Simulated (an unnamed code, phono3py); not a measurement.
# NaCl (Fm-3m): thermal conductivity with phono3py

Aim: with force constants in hand, see how mesh, solver, isotopes and boundaries change the conductivity of NaCl.

What experiment has found for this phase:
- thermal conductivity 7.1 W/m/K near room temperature (given in “Combining the AFLOW GIBBS and Elastic Libraries to efficiently and robustly screen thermo-mechanical properties of solids”, 2017, arXiv:1611.05714)
- thermal conductivity 7.1 W/m/K near room temperature (given in “Predicting the lattice thermal conductivity of solids by solving the Boltzmann transport equation: AFLOW - AAPL an automated, accurate and efficient framework”, 2017, arXiv:1611.05481)

Main program and level: phono3py 4.10.0; DFT LDA, scalar-relativistic, plane waves, PAW; phono3py on the unnamed code's force constants.

The database entry behind the starting cell differs from later determinations by our own check (an axis about 0.4 % short against later determinations), so it need not match the best structure at ambient conditions.

### Step 1. The structure

It takes space group Fm-3m (No. 225, cubic). The conventional cell has a = 5.464 Å, b = 5.464 Å, c = 5.464 Å, α = 90.00°, β = 90.00°, γ = 90.00°. Na has 6 Cl at 2.73 Å nearest. Nearest to Cl lie 6 Na at 2.73 Å. Farther neighbours and most contacts between anions are not listed.

### Step 2. Relaxation-time solution

The base run: each mode relaxes on its own with natural isotopes, and rates are split into normal and umklapp parts.

The input, phono3py.yaml:

```yaml
phono3py:
  version: "4.10.0"
  frequency_unit_conversion_factor: 15.633302
  symmetry_tolerance: 1.00000e-05

physical_unit:
  atomic_mass: "AMU"
  length: "angstrom"

space_group:
  type: "Fm-3m"
  number: 225
  Hall_symbol: "-F 4 2 3"

primitive_matrix:
- [  1.000000000000000,  0.000000000000000,  0.000000000000000 ]
- [  0.000000000000000,  1.000000000000000,  0.000000000000000 ]
- [  0.000000000000000,  0.000000000000000,  1.000000000000000 ]

supercell_matrix:
- [   3,   0,   0 ]
- [   0,   3,   0 ]
- [   0,   0,   3 ]

# [primitive_cell block left out]
unit_cell:
  lattice:
  - [     0.000000000000000,     2.732195184000000,     2.732195184000000 ] # a
  - [     2.732195184000000,     0.000000000000000,     2.732195184000000 ] # b
  - [     2.732195184000000,     2.732195184000000,     0.000000000000000 ] # c
  points:
  - symbol: Na # 1
    coordinates: [  0.000000000000000,  0.000000000000000,  0.000000000000000 ]
    mass: 22.989769
    reduced_to: 1
  - symbol: Cl # 2
    coordinates: [  0.500000000000000,  0.500000000000000,  0.500000000000000 ]
    mass: 35.450000
    reduced_to: 2

# [supercell block left out]
phonon_supercell_matrix:
- [   6,   0,   0 ]
- [   0,   6,   0 ]
- [   0,   0,   6 ]

# [phonon_primitive_cell block left out]
# [phonon_supercell block left out]
nac:
  born_effective_charge:
  - # 1 (Na)
    - [  1.071734478313950,  0.000000000000000,  0.000000000000000 ]
    - [  0.000000000000000,  1.071734478313950,  0.000000000000000 ]
    - [  0.000000000000000,  0.000000000000000,  1.071734478313950 ]
  - # 2 (Cl)
    - [ -1.071734478313950,  0.000000000000000,  0.000000000000000 ]
    - [  0.000000000000000, -1.071734478313950,  0.000000000000000 ]
    - [  0.000000000000000,  0.000000000000000, -1.071734478313950 ]
  dielectric_constant:
    - [  2.667228627489621,  0.000000000000000,  0.000000000000000 ]
    - [  0.000000000000000,  2.667228627489621,  0.000000000000000 ]
    - [  0.000000000000000,  0.000000000000000,  2.667228627489621 ]
  unit_conversion_factor: 14.399645
```

The run is started by

```sh
phono3py phono3py.yaml --mesh 19 19 19 --br --isotope --nu --ts 100 150 200 300 400 500 600 800
```

What it wrote:

```text
Rust backend (phonors) using rayon (8 threads).
Running in phono3py.load mode.
Spglib version 2.8.0
----------------------------- General settings -----------------------------
Run mode: conductivity-RTA
HDF5 data compression filter: gzip
Crystal structure was read from "phono3py.yaml".
Supercell (dim): [3 3 3]
Phonon supercell (dim-fc2): [6 6 6]
Primitive matrix:
  [1. 0. 0.]
  [0. 1. 0.]
  [0. 0. 1.]
Spacegroup: Fm-3m (225)
Use -v option to watch primitive cell, unit cell, and supercell structures.
NAC parameters were read from "phono3py.yaml".
fc3 was read from "fc3.hdf5".
fc2 was read from "fc2.hdf5".
----------------------------- Force constants ------------------------------
Max drift of fc3: 0.00000000 (zzz) 0.00000000 (zzz) 0.00000000 (zzz)
Max drift of fc2: 0.00000000 (xx) 0.00000000 (xx)
--------------------------- Calculation settings ---------------------------
Non-analytical term correction (NAC): True
NAC unit conversion factor:  14.39964
BZ integration: Tetrahedron-method
Temperature:  100.0  150.0  200.0  300.0  400.0 ... 800.0
Cutoff frequency: 0.01
Mesh sampling: [ 19 19 19 ]
Generating grid system ... [ 19 19 19 ]
fc3-r2q-transformation over three atoms: True
--------------------------- Phonon calculations ----------------------------
Use NAC by Gonze et al. (no real space sum in current implementation)
  PRB 50, 13035(R) (1994), PRB 55, 10355 (1997)
  G-cutoff distance: 1.21, Number of G-points: 307, Lambda: 0.21
Running harmonic phonon calculations...
-------------------- Lattice thermal conductivity (RTA) --------------------
Running heat capacity calculations...
Running velocity calculations...
Running isotope scattering calculations with tetrahedron method...
======================= Grid point 0 (1/220) =======================
q-point: ( 0.00  0.00  0.00)
Boundary mean free path (millimeter): 1000.000
Mass variance parameters: 0.00e+00 5.83e-04
Number of triplets: 220
Frequency     group velocity (x, y, z)     |gv|
  -0.000   (   0.000    0.000    0.000)    0.000
  -0.000   (   0.000    0.000    0.000)    0.000
  -0.000   (   0.000    0.000    0.000)    0.000
   5.645   (   0.000    0.000    0.000)    0.000
   5.645   (   0.000    0.000    0.000)    0.000
   5.645   (   0.000    0.000    0.000)    0.000
======================= Grid point 1 (2/220) =======================
q-point: ( 0.05  0.00  0.00)
Boundary mean free path (millimeter): 1000.000
Mass variance parameters: 0.00e+00 5.83e-04
Number of triplets: 670
Frequency     group velocity (x, y, z)     |gv|
   0.521   ( -17.960   17.960   17.960)   31.108
   0.521   ( -17.960   17.960   17.960)   31.108
   0.758   ( -26.103   26.103   26.103)   45.212
   5.630   (   1.036   -1.036   -1.036)    1.794
   5.630   (   1.036   -1.036   -1.036)    1.794
   8.066   (   1.215   -1.215   -1.215)    2.104
[217 grid points left out]
======================= Grid point 1647 (220/220) =======================
q-point: (-0.26  0.47  0.21)
Boundary mean free path (millimeter): 1000.000
Mass variance parameters: 0.00e+00 5.83e-04
Number of triplets: 1810
Frequency     group velocity (x, y, z)     |gv|
   3.406   (  -3.579   13.709   -0.000)   14.169
   3.507   (   1.395  -12.486    0.000)   12.564
   4.417   (  -2.293    9.247   -0.000)    9.527
   5.135   (  -0.617   -6.753    0.000)    6.781
   6.084   (   2.338    2.874   -0.000)    3.705
   6.122   (   0.468   -3.021    0.000)    3.057
=================== End of collection of collisions ===================
----------- Thermal conductivity (W/m-k) with tetrahedron method -----------
#  T(K)        xx         yy         zz         yz         xz         xy
  100.0      26.482     26.482     26.482     -0.000     -0.000      0.000
  150.0      17.822     17.822     17.822     -0.000     -0.000      0.000
  200.0      13.525     13.525     13.525     -0.000     -0.000      0.000
  300.0       9.158      9.158      9.158     -0.000     -0.000      0.000
  400.0       6.930      6.930      6.930     -0.000     -0.000      0.000
  500.0       5.576      5.576      5.576     -0.000     -0.000      0.000
  600.0       4.665      4.665      4.665     -0.000     -0.000      0.000
  800.0       3.516      3.516      3.516     -0.000     -0.000      0.000

Thermal conductivity related properties were written into
"kappa-m191919.hdf5".
Summary of calculation was written in "phono3py.yaml".
```

Run time: 45 s. Hardware: 8 threads of Arm Neoverse N1, shared host; peak memory 0.25 GiB; 5 min of CPU time.

This step gave:

| Property | Result |
| --- | --- |
| κ at 300 K | 9.158 W/m/K |
| κ xx, yy, zz at 300 K | 9.158, 9.158, 9.158 W/m/K |
| normal share of three-phonon scattering at 300 K | 0.624 |

W/m/K. Kappa, by row:

| T (K) | xx | yy | zz | yz | xz | xy |
| --- | --- | --- | --- | --- | --- | --- |
| 100 | 26.48 | 26.48 | 26.48 | 0 | 0 | 0 |
| 150 | 17.82 | 17.82 | 17.82 | 0 | 0 | 0 |
| 200 | 13.53 | 13.53 | 13.53 | 0 | 0 | 0 |
| 300 | 9.158 | 9.158 | 9.158 | 0 | 0 | 0 |
| 400 | 6.93 | 6.93 | 6.93 | 0 | 0 | 0 |
| 500 | 5.576 | 5.576 | 5.576 | 0 | 0 | 0 |
| 600 | 4.665 | 4.665 | 4.665 | 0 | 0 | 0 |
| 800 | 3.516 | 3.516 | 3.516 | 0 | 0 | 0 |

Lattice thermal conductivity, xx against temperature:

| temperature (K) | lattice thermal conductivity, xx (W/m/K) |
| --- | --- |
| 100 | 26.5 |
| 150 | 17.8 |
| 200 | 13.5 |
| 300 | 9.16 |
| 400 | 6.93 |
| 500 | 5.58 |
| 600 | 4.67 |
| 800 | 3.52 |

Mean scattering rate at 300 K against frequency:

| frequency (THz) | normal (1/ps) | umklapp (1/ps) |
| --- | --- | --- |
| 0.17 | - | - |
| 0.50 | 0.0395 | 0.00263 |
| 0.84 | 0.0751 | 0.0111 |
| 1.18 | 0.131 | 0.0213 |
| 1.51 | 0.151 | 0.0344 |
| 1.85 | 0.224 | 0.063 |
| 2.19 | 0.182 | 0.0795 |
| 2.52 | 0.129 | 0.0905 |
| 2.86 | 0.129 | 0.118 |
| 3.20 | 0.142 | 0.151 |
| 3.53 | 0.142 | 0.136 |
| 3.87 | 0.161 | 0.106 |
| 4.21 | 0.163 | 0.0684 |
| 4.54 | 0.239 | 0.0919 |
| 4.88 | 0.284 | 0.0733 |
| 5.21 | 0.273 | 0.0949 |
| 5.55 | 0.279 | 0.0913 |
| 5.89 | 0.233 | 0.153 |
| 6.22 | 0.29 | 0.289 |
| 6.56 | 0.714 | 0.578 |
| 6.90 | 1.03 | 0.613 |
| 7.23 | 1.52 | 0.663 |
| 7.57 | 2.32 | 0.684 |
| 7.91 | 3.98 | 0.703 |

The base value at 300 K is 9.16 W/(m K).

The lattice thermal conductivity, xx is 9.16 W/m/K at 300 K, going as T^-1.0 above 200 K.

### Step 3. Two programs, one set of constants

This step: DFT LDA, scalar-relativistic, plane waves, PAW (unnamed code).

The unnamed code's figure includes its coherence part. Comparison, by row:

| T (K) | unnamed-code RTA (W/m/K) | phono3py RTA (W/m/K) | difference (%) |
| --- | --- | --- | --- |
| 100 | 26.59 | 26.48 | -0.41 |
| 150 | 17.92 | 17.82 | -0.56 |
| 200 | 13.64 | 13.53 | -0.81 |
| 300 | 9.292 | 9.158 | -1.44 |
| 400 | 7.084 | 6.93 | -2.17 |
| 500 | 5.747 | 5.576 | -2.98 |
| 600 | 4.85 | 4.665 | -3.81 |
| 800 | 3.724 | 3.516 | -5.59 |

### Step 4. Without isotopes, third order supercell 3×3×3, supercell 6×6×6

Leaving out the isotope term shows how much the natural mass disorder scatters.

This step: DFT LDA, scalar-relativistic, plane waves, PAW; phono3py on the unnamed code's force constants (phono3py 4.10.0).

phono3py.yaml is that of step 2.

The run is started by

```sh
phono3py phono3py.yaml --mesh 19 19 19 --br --ts 100 150 200 300 400 500 600 800
```

What it wrote:

```text
[banner, memory and clock lines left out]
Rust backend (phonors) using rayon (8 threads).
Running in phono3py.load mode.
Spglib version 2.8.0
----------------------------- General settings -----------------------------
Run mode: conductivity-RTA
HDF5 data compression filter: gzip
Crystal structure was read from "phono3py.yaml".
Supercell (dim): [3 3 3]
Phonon supercell (dim-fc2): [6 6 6]
Primitive matrix:
  [1. 0. 0.]
  [0. 1. 0.]
  [0. 0. 1.]
Spacegroup: Fm-3m (225)
Use -v option to watch primitive cell, unit cell, and supercell structures.
NAC parameters were read from "phono3py.yaml".
fc3 was read from "fc3.hdf5".
fc2 was read from "fc2.hdf5".
----------------------------- Force constants ------------------------------
Max drift of fc3: 0.00000000 (zzz) 0.00000000 (zzz) 0.00000000 (zzz)
Max drift of fc2: 0.00000000 (xx) 0.00000000 (xx)
--------------------------- Calculation settings ---------------------------
Non-analytical term correction (NAC): True
NAC unit conversion factor:  14.39964
BZ integration: Tetrahedron-method
Temperature:  100.0  150.0  200.0  300.0  400.0 ... 800.0
Cutoff frequency: 0.01
Mesh sampling: [ 19 19 19 ]
Generating grid system ... [ 19 19 19 ]
fc3-r2q-transformation over three atoms: True
--------------------------- Phonon calculations ----------------------------
  PRB 50, 13035(R) (1994), PRB 55, 10355 (1997)
  G-cutoff distance: 1.21, Number of G-points: 307, Lambda: 0.21
Running harmonic phonon calculations...
-------------------- Lattice thermal conductivity (RTA) --------------------
Running heat capacity calculations...
Running velocity calculations...
======================= Grid point 0 (1/220) =======================
q-point: ( 0.00  0.00  0.00)
Boundary mean free path (millimeter): 1000.000
Number of triplets: 220
Frequency     group velocity (x, y, z)     |gv|
  -0.000   (   0.000    0.000    0.000)    0.000
  -0.000   (   0.000    0.000    0.000)    0.000
  -0.000   (   0.000    0.000    0.000)    0.000
   5.645   (   0.000    0.000    0.000)    0.000
   5.645   (   0.000    0.000    0.000)    0.000
   5.645   (   0.000    0.000    0.000)    0.000
======================= Grid point 1 (2/220) =======================
q-point: ( 0.05  0.00  0.00)
Boundary mean free path (millimeter): 1000.000
Number of triplets: 670
Frequency     group velocity (x, y, z)     |gv|
   0.521   ( -17.960   17.960   17.960)   31.108
   0.521   ( -17.960   17.960   17.960)   31.108
   0.758   ( -26.103   26.103   26.103)   45.212
   5.630   (   1.036   -1.036   -1.036)    1.794
   5.630   (   1.036   -1.036   -1.036)    1.794
   8.066   (   1.215   -1.215   -1.215)    2.104
[217 grid points left out]
======================= Grid point 1647 (220/220) =======================
q-point: (-0.26  0.47  0.21)
Boundary mean free path (millimeter): 1000.000
Number of triplets: 1810
Frequency     group velocity (x, y, z)     |gv|
   3.406   (  -3.579   13.709   -0.000)   14.169
   3.507   (   1.395  -12.486    0.000)   12.564
   4.417   (  -2.293    9.247   -0.000)    9.527
   5.135   (  -0.617   -6.753    0.000)    6.781
   6.084   (   2.338    2.874   -0.000)    3.705
   6.122   (   0.468   -3.021    0.000)    3.057
=================== End of collection of collisions ===================
----------- Thermal conductivity (W/m-k) with tetrahedron method -----------
#  T(K)        xx         yy         zz         yz         xz         xy
  100.0      29.995     29.995     29.995     -0.000     -0.000      0.000
  150.0      19.385     19.385     19.385     -0.000     -0.000      0.000
  200.0      14.417     14.417     14.417     -0.000     -0.000      0.000
  300.0       9.563      9.563      9.563     -0.000     -0.000      0.000
  400.0       7.161      7.161      7.161     -0.000     -0.000      0.000
  500.0       5.725      5.725      5.725     -0.000     -0.000      0.000
  600.0       4.769      4.769      4.769     -0.000     -0.000      0.000
  800.0       3.576      3.576      3.576     -0.000     -0.000      0.000

Thermal conductivity related properties were written into
"kappa-m191919.hdf5".
Summary of calculation was written in "phono3py.yaml".
```

Elapsed: 41 s, on 8 threads; peak memory 0.25 GiB.

This step gave:

```
κ at 300 K            : 9.563 W/m/K
κ xx, yy, zz at 300 K : 9.563, 9.563, 9.563 W/m/K
```

W/m/K. Kappa, by row:

| T (K) | xx | yy | zz | yz | xz | xy |
| --- | --- | --- | --- | --- | --- | --- |
| 100 | 29.99 | 29.99 | 29.99 | 0 | 0 | 0 |
| 150 | 19.39 | 19.39 | 19.39 | 0 | 0 | 0 |
| 200 | 14.42 | 14.42 | 14.42 | 0 | 0 | 0 |
| 300 | 9.563 | 9.563 | 9.563 | 0 | 0 | 0 |
| 400 | 7.161 | 7.161 | 7.161 | 0 | 0 | 0 |
| 500 | 5.725 | 5.725 | 5.725 | 0 | 0 | 0 |
| 600 | 4.769 | 4.769 | 4.769 | 0 | 0 | 0 |
| 800 | 3.576 | 3.576 | 3.576 | 0 | 0 | 0 |

κ at 300 K goes from 9.16 in the base run to 9.56 W/(m K).

### Step 5. Another q-mesh, third order supercell 3×3×3, supercell 6×6×6

The q-mesh of the transport sums changes, with the same scattering terms.

phono3py.yaml is that of step 4.

The run is started by

```sh
phono3py phono3py.yaml --mesh 5 5 5 --br --isotope --ts 100 300 600
```

What it wrote:

```text
[banner, memory and clock lines left out]
Rust backend (phonors) using rayon (8 threads).
Running in phono3py.load mode.
Spglib version 2.8.0
----------------------------- General settings -----------------------------
Run mode: conductivity-RTA
HDF5 data compression filter: gzip
Crystal structure was read from "phono3py.yaml".
Supercell (dim): [3 3 3]
Phonon supercell (dim-fc2): [6 6 6]
Primitive matrix:
  [1. 0. 0.]
  [0. 1. 0.]
  [0. 0. 1.]
Spacegroup: Fm-3m (225)
Use -v option to watch primitive cell, unit cell, and supercell structures.
NAC parameters were read from "phono3py.yaml".
fc3 was read from "fc3.hdf5".
fc2 was read from "fc2.hdf5".
----------------------------- Force constants ------------------------------
Max drift of fc3: 0.00000000 (zzz) 0.00000000 (zzz) 0.00000000 (zzz)
Max drift of fc2: 0.00000000 (xx) 0.00000000 (xx)
--------------------------- Calculation settings ---------------------------
Non-analytical term correction (NAC): True
NAC unit conversion factor:  14.39964
BZ integration: Tetrahedron-method
Temperature:  100.0  300.0  600.0
Cutoff frequency: 0.01
Mesh sampling: [ 5 5 5 ]
Generating grid system ... [ 5 5 5 ]
fc3-r2q-transformation over three atoms: True
--------------------------- Phonon calculations ----------------------------
  PRB 50, 13035(R) (1994), PRB 55, 10355 (1997)
  G-cutoff distance: 1.21, Number of G-points: 307, Lambda: 0.21
Running harmonic phonon calculations...
-------------------- Lattice thermal conductivity (RTA) --------------------
Running heat capacity calculations...
Running velocity calculations...
Running isotope scattering calculations with tetrahedron method...
======================= Grid point 0 (1/10) =======================
q-point: ( 0.00  0.00  0.00)
Boundary mean free path (millimeter): 1000.000
Mass variance parameters: 0.00e+00 5.83e-04
Number of triplets: 10
Frequency     group velocity (x, y, z)     |gv|
  -0.000   (   0.000    0.000    0.000)    0.000
  -0.000   (   0.000    0.000    0.000)    0.000
  -0.000   (   0.000    0.000    0.000)    0.000
   5.645   (   0.000    0.000    0.000)    0.000
   5.645   (   0.000    0.000    0.000)    0.000
   5.645   (   0.000    0.000    0.000)    0.000
======================= Grid point 1 (2/10) =======================
q-point: ( 0.20  0.00  0.00)
Boundary mean free path (millimeter): 1000.000
Mass variance parameters: 0.00e+00 5.83e-04
Number of triplets: 19
Frequency     group velocity (x, y, z)     |gv|
   1.919   ( -16.314   16.314   16.314)   28.258
   1.919   ( -16.314   16.314   16.314)   28.258
   2.789   ( -23.665   23.665   23.665)   40.989
   5.447   (   3.543   -3.543   -3.543)    6.137
   5.447   (   3.543   -3.543   -3.543)    6.137
   7.841   (   4.375   -4.375   -4.375)    7.578
[7 grid points left out]
======================= Grid point 40 (10/10) =======================
q-point: ( 0.60  0.40  0.20)
Boundary mean free path (millimeter): 1000.000
Mass variance parameters: 0.00e+00 5.83e-04
Number of triplets: 39
Frequency     group velocity (x, y, z)     |gv|
   3.102   (  -0.000   14.391    5.385)   15.366
   3.932   (   0.000  -12.319   -8.734)   15.101
   4.078   (  -0.000   25.572    0.600)   25.579
   5.496   (   0.000  -13.904   -9.221)   16.684
   5.960   (  -0.000   -0.710    9.393)    9.420
   6.025   (   0.000    2.887    1.511)    3.259
=================== End of collection of collisions ===================
----------- Thermal conductivity (W/m-k) with tetrahedron method -----------
#  T(K)        xx         yy         zz         yz         xz         xy
  100.0      27.102     27.102     27.102     -0.000     -0.000      0.000
  300.0       9.995      9.995      9.995     -0.000     -0.000      0.000
  600.0       5.149      5.149      5.149     -0.000     -0.000      0.000

Thermal conductivity related properties were written into
"kappa-m555.hdf5".
Summary of calculation was written in "phono3py.yaml".
```

It took 5.7 s on 8 threads; peak memory 0.25 GiB; 5.8 s of CPU time.

This step gave:

```
κ at 300 K            : 9.995 W/m/K
κ xx, yy, zz at 300 K : 9.995, 9.995, 9.995 W/m/K
```

W/m/K. Kappa, by row:

| T (K) | xx | yy | zz | yz | xz | xy |
| --- | --- | --- | --- | --- | --- | --- |
| 100 | 27.1 | 27.1 | 27.1 | 0 | 0 | 0 |
| 300 | 9.995 | 9.995 | 9.995 | 0 | 0 | 0 |
| 600 | 5.149 | 5.149 | 5.149 | 0 | 0 | 0 |

κ at 300 K goes from 9.16 in the base run to 9.99 W/(m K).

(Continued in part 2 of 5.)

[Logs are printed without paths, hosts, clocks, repeated set-up lines and the standing remarks that a program may print on its own settings, such as how far it seeks lower states.]

[Hosts, paths, dates, database ids (printed as entryN), source tags and the programs' standing remarks are cut or masked in the printed files.]

[A step with changed settings may run another functional than the one named; its input shows which.]

[Pressures of single members of a volume series are the stress at the run's cutoff; with an incomplete basis they can lie off −dE/dV of the same runs, and they are not shown converged.]
